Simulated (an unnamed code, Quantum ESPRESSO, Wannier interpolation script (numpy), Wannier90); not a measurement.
# Berry curvature and Hall response of VRu, part 3 of 3

How large a transverse current does the Berry curvature of VRu drive, and how does it follow the filling?

unnamed code; PBE, plane waves, spinors with spin–orbit coupling; Wannier interpolation.

So far. Step 4 (Interpolation on dense meshes): On the meshes from coarse to fine the spin Hall component z:xy at 200 K reads -3, 35 and 28 (hbar/e) S/cm. The value is small, and the last step changes it by about 8.

### Step 5. A changed input

Level of this step: Wannier interpolation of PBE plane-wave DFT on spinors with spin-orbit coupling, norm-conserving fully relativistic potentials; rigid bands, intrinsic parts; majority spin along the axis (Wannier interpolation script (numpy)).

One choice of the model is changed to see whether the results hang on it: neither subspace iterations nor spread descent (projections alone).

Contents of berry.in:

```
seed = w
model = projections
fermi_energy = 21.15091
temperature = 200
threads = 2
electrons = 13
moments = -0.000 0.000 0.493  -0.000 -0.000 -0.047
meshes = 20 20 20  40 40 40
reduce_mesh = true
outer_window = 12.94 65.21
frozen_window = 12.94 24.15
start = atomic
broadening = 0.05
spread_steps = 0
subspace_iterations = 0
bands_file = bands.tsv
path = 0 0 0  0 0.5 0  0.5 0.5 0  0 0 0  0.5 0.5 0.5  0 0.5 0
check_window = 1.5
```

Started as:

```
$ python berry.py berry.in
```

Output:

```text
Wannier interpolation of Berry-phase quantities

 bands 86, functions 36, k-points 125 (5 5 5), neighbours 6
 states in the outer window: 64 to 69; frozen: 20 to 22
 subspace: Omega_I = 31.4055 A^2 [...]; least singular value of the projections 3.61e-02; [...]; share on the trial orbitals 0.9993
 total spread 56.6017 A^2
   n      centre (A)                     spread (A^2)
   1    1.4950    1.4950    1.4950     2.7408
   2    1.4950    1.4950    1.4950     2.7492
   3    1.4950    1.4950    1.4950     2.4259
   4    1.4950    1.4950    1.4950     2.4381
   5    1.4950    1.4950    1.4950     2.4260
   6    1.4950    1.4950    1.4950     2.4381
[...]
sums are averaged over 16 operations of the point group (8 with time reversal)
 Fermi level of the model for 13 electrons at 200 K: 21.1684 eV (+18 meV from the typed one)

 bands on the path within 1.5 eV of the Fermi level: miss against the run's own, r.m.s. 27.6 meV, largest 359 meV (1123 levels)
 model ready after 4 s

 anomalous Hall conductivity at the Fermi level (S/cm)
   mesh            T = 0: yz          zx          xy    |  T: yz          zx          xy       seconds   points summed
   20   20   20          0.0         0.0      -320.4  |         0.0         0.0      -373.4      12.9      8000
   40   40   40          0.0         0.0      -147.2  |         0.0         0.0      -275.8      15.2      9375
 mesh 20 20 20: spin Hall z:xy x:yz y:zx      41.2    -124.8    -347.8; orbital    4615.8    4547.4    4666.3; Nernst   0.000   0.000  -3.027
 mesh 40 40 40: spin Hall z:xy x:yz y:zx      48.1    -269.7    -272.7; orbital    4718.2    4646.5    4661.3; Nernst   0.000   0.000  -1.660
 largest part removed by the averaging on the shifted mesh 20 20 20 (noise of model and mesh): ahc 17, shc 133, ohc 143

 at the Fermi level, T = 200 K: states below 12.993, density of states 2.658 /eV a cell
 anomalous Nernst conductivity yz zx xy (A/(m K)):     0.000     0.000    -1.660
 plasma energies xx yy zz (eV):    6.334    6.334    6.333
 spin moment of the model (muB):    0.000    0.000    0.574
 orbital moment about the atoms (muB):   0.0000   0.0000  -0.0101
 spin Hall conductivity ((hbar/e) S/cm); rows current, columns field
   x         0.0        0.0        0.0
             0.0        0.0     -269.7
             0.0      272.7        0.0
   y         0.0        0.0      269.7
             0.0        0.0        0.0
          -272.7        0.0        0.0
   z         0.0       48.1        0.0
           -48.1        0.0        0.0
             0.0        0.0        0.0
 orbital (atom-centred) Hall conductivity ((hbar/e) S/cm); rows current, columns field
   x         0.0        0.0        0.0
             0.0        0.0     4646.5
             0.0    -4661.3        0.0
   y         0.0        0.0    -4646.5
             0.0        0.0        0.0
          4661.3        0.0        0.0
   z         0.0     4718.2        0.0
         -4718.2        0.0        0.0
             0.0        0.0        0.0
[...]
done after 33 s
```

The job ended after 33 s (2 threads of Arm Neoverse V2, shared host; peak memory 0.56 GiB).

Read from the output:

| Property | Result |
| --- | --- |
| gauge-invariant spread | 31.41 Å² |
| miss along the path near the Fermi energy, r.m.s. | 0.02763 eV |
| miss along the path near the Fermi energy, largest | 0.3591 eV |
| total spread | 56.60 Å² |

On the same mesh the Hall value goes from -283 to -276 S/cm, a change of 2.7 %, so on this mesh it hardly hangs on this choice. The Nernst value goes from -1.6 to -1.7 A/(m K).

### Step 6. A changed input

One choice of the model is changed to see whether the results hang on it: a long subspace iteration.

Edit berry.in of step 5 so:

```diff
@@ -11,6 +11,6 @@
 frozen_window = 12.94 24.15
+spread_steps = 150
 start = atomic
 broadening = 0.05
-spread_steps = 0
-subspace_iterations = 0
+subspace_iterations = 120
 bands_file = bands.tsv
```

Started as:

```
$ python berry.py berry.in
```

Output:

```text
Wannier interpolation of Berry-phase quantities

 bands 86, functions 36, k-points 125 (5 5 5), neighbours 6
 states in the outer window: 64 to 69; frozen: 20 to 22
 subspace: Omega_I = 27.1546 A^2 after 85 iterations; least singular value of the projections 3.56e-02; spread descent 49 steps; share on the trial orbitals 0.9849
 total spread 43.4842 A^2
   n      centre (A)                     spread (A^2)
   1    1.4950    1.4950    1.4950     1.4861
   2    1.4950    1.4950    1.4950     1.4893
   3    1.4950    1.4950    1.4950     1.8308
   4    1.4950    1.4950    1.4950     1.8464
   5    1.4950    1.4950    1.4950     1.8309
   6    1.4950    1.4950    1.4950     1.8464
[...]
sums are averaged over 16 operations of the point group (8 with time reversal)
 Fermi level of the model for 13 electrons at 200 K: 21.1696 eV (+19 meV from the typed one)

 bands on the path within 1.5 eV of the Fermi level: miss against the run's own, r.m.s. 16.7 meV, largest 100 meV (1119 levels)
 model ready after 30 s

 anomalous Hall conductivity at the Fermi level (S/cm)
   mesh            T = 0: yz          zx          xy    |  T: yz          zx          xy       seconds   points summed
   20   20   20          0.0         0.0      -189.4  |         0.0         0.0      -262.0      13.2      8000
   40   40   40          0.0         0.0      -224.2  |         0.0         0.0      -291.8      15.6      9375
 mesh 20 20 20: spin Hall z:xy x:yz y:zx       8.5    -130.1    -339.3; orbital    4682.9    4677.0    4815.8; Nernst   0.000   0.000  -2.720
 mesh 40 40 40: spin Hall z:xy x:yz y:zx      42.6    -306.2    -340.2; orbital    4793.8    4729.3    4752.2; Nernst   0.000   0.000  -1.498
 largest part removed by the averaging on the shifted mesh 20 20 20 (noise of model and mesh): ahc 24, shc 56, ohc 155

 at the Fermi level, T = 200 K: states below 12.992, density of states 2.596 /eV a cell
 anomalous Nernst conductivity yz zx xy (A/(m K)):     0.000     0.000    -1.498
 plasma energies xx yy zz (eV):    6.154    6.154    6.145
 spin moment of the model (muB):    0.000    0.000    0.574
 orbital moment about the atoms (muB):   0.0000   0.0000  -0.0101
 spin Hall conductivity ((hbar/e) S/cm); rows current, columns field
   x         0.0        0.0        0.0
             0.0        0.0     -306.2
             0.0      340.2        0.0
   y         0.0        0.0      306.2
             0.0        0.0        0.0
          -340.2        0.0        0.0
   z         0.0       42.6        0.0
           -42.6        0.0        0.0
             0.0        0.0        0.0
 orbital (atom-centred) Hall conductivity ((hbar/e) S/cm); rows current, columns field
   x         0.0        0.0        0.0
             0.0        0.0     4729.3
             0.0    -4752.2        0.0
   y         0.0        0.0    -4729.3
             0.0        0.0        0.0
          4752.2        0.0        0.0
   z         0.0     4793.8        0.0
         -4793.8        0.0        0.0
             0.0        0.0        0.0
[...]
done after 59 s
```

The job ended after 59 s (2 threads; peak memory 0.56 GiB).

This step gave:

```
gauge-invariant spread                             : 27.15 Å²
miss along the path near the Fermi energy, r.m.s.  : 0.01668 eV
miss along the path near the Fermi energy, largest : 0.09966 eV
total spread                                       : 43.48 Å²
```

On the same mesh the Hall value goes from -283 to -292 S/cm, a change of 3.0 %, so on this mesh it hardly hangs on this choice. The Nernst value goes from -1.6 to -1.5 A/(m K).

### Step 7. A check by hand

The volume an atom is 13.37 Å³, and its cube root, d = 2.37 Å, serves as a length scale. One conductance quantum over that length gives (e²/h)/d = 3.874×10⁻⁵ S / 2.37×10⁻⁸ cm = 1635 S/cm. The computed -273 S/cm is -0.17 of that. For a sample with a resistivity of 50 μΩ cm (σ = 2×10⁴ S/cm, a value assumed for the example) the Hall angle would be -273/20000 = -1.4 %.

### Step 8. Summary of results

| Quantity | Value |
| --- | --- |
| state | ferromagnetic |
| anomalous Hall conductivity at 200 K (yz, zx, xy) | 0, 0, -273 S/cm |
| anomalous Nernst conductivity at 200 K | 0, 0, -2.3 A/(m K), in doubt |
| spin Hall conductivity z:xy (spin:current,field) at 200 K | 28 (hbar/e) S/cm |
| Wannier functions | 36, miss along the path 16 meV r.m.s. near the Fermi energy |

At 200 K the intrinsic Hall conductivity along the spin axis is -273 S/cm. The spin Hall conductivity z:xy is 28 (hbar/e) S/cm (in doubt, see below). Within ±1.0 eV this spin Hall component is largest in size, about 481, with the Fermi energy shifted by 0.70 eV, and it changes sign in that range; away from zero shift the mesh wasn't checked. In doubt: the Nernst value (not converged in the mesh) and the spin Hall value (its sign changes between the meshes; on the coarsest mesh the averaging over the point group removed a part that isn't small against it). A shift of the Fermi energy by ±0.1 eV moves the largest component between -712 and -106 S/cm, so doping, disorder or another functional can change it much. Leaving out the off-diagonal position elements (the tight-binding limit) moves the Hall vector by 0.47 %. The curvature is concentrated in small spots (up to 265 Å² on the map), which is why the sums need dense meshes. The search found 2 touching points with a Chern number within 0.2 eV of the Fermi energy; their charges sum to -2, so the list is not whole. In the results only the spin Hall component with the spin along the moments is given; where spin–orbit splittings are small, it also hangs on the damping of close pairs (0.02 eV here). Only the intrinsic part is computed; wherever there are carriers, scattering adds side-jump and skew parts of either sign. The moments ended far under the typed ones, so the state and its Hall response may hang strongly on the settings.

[Logs and program files are shortened in this print: banners, set-up blocks, solver, clock and traceback lines can be left out without a mark of their own.]

[Logs are printed without paths, hosts, clocks, repeated set-up lines and the standing remarks that a program may print on its own settings, such as how far it seeks lower states.]

[Hosts, paths, dates, database ids (printed as entryN), source tags and the programs' standing remarks are cut or masked in the printed files.]

[Where a cell is said to come from a database of computed structures, the database is the Materials Project.]

[Lattice constants of own cells that a recipe calls measured were typed without a cited source.]

[This study's Quantum ESPRESSO runs used version 7.5.]
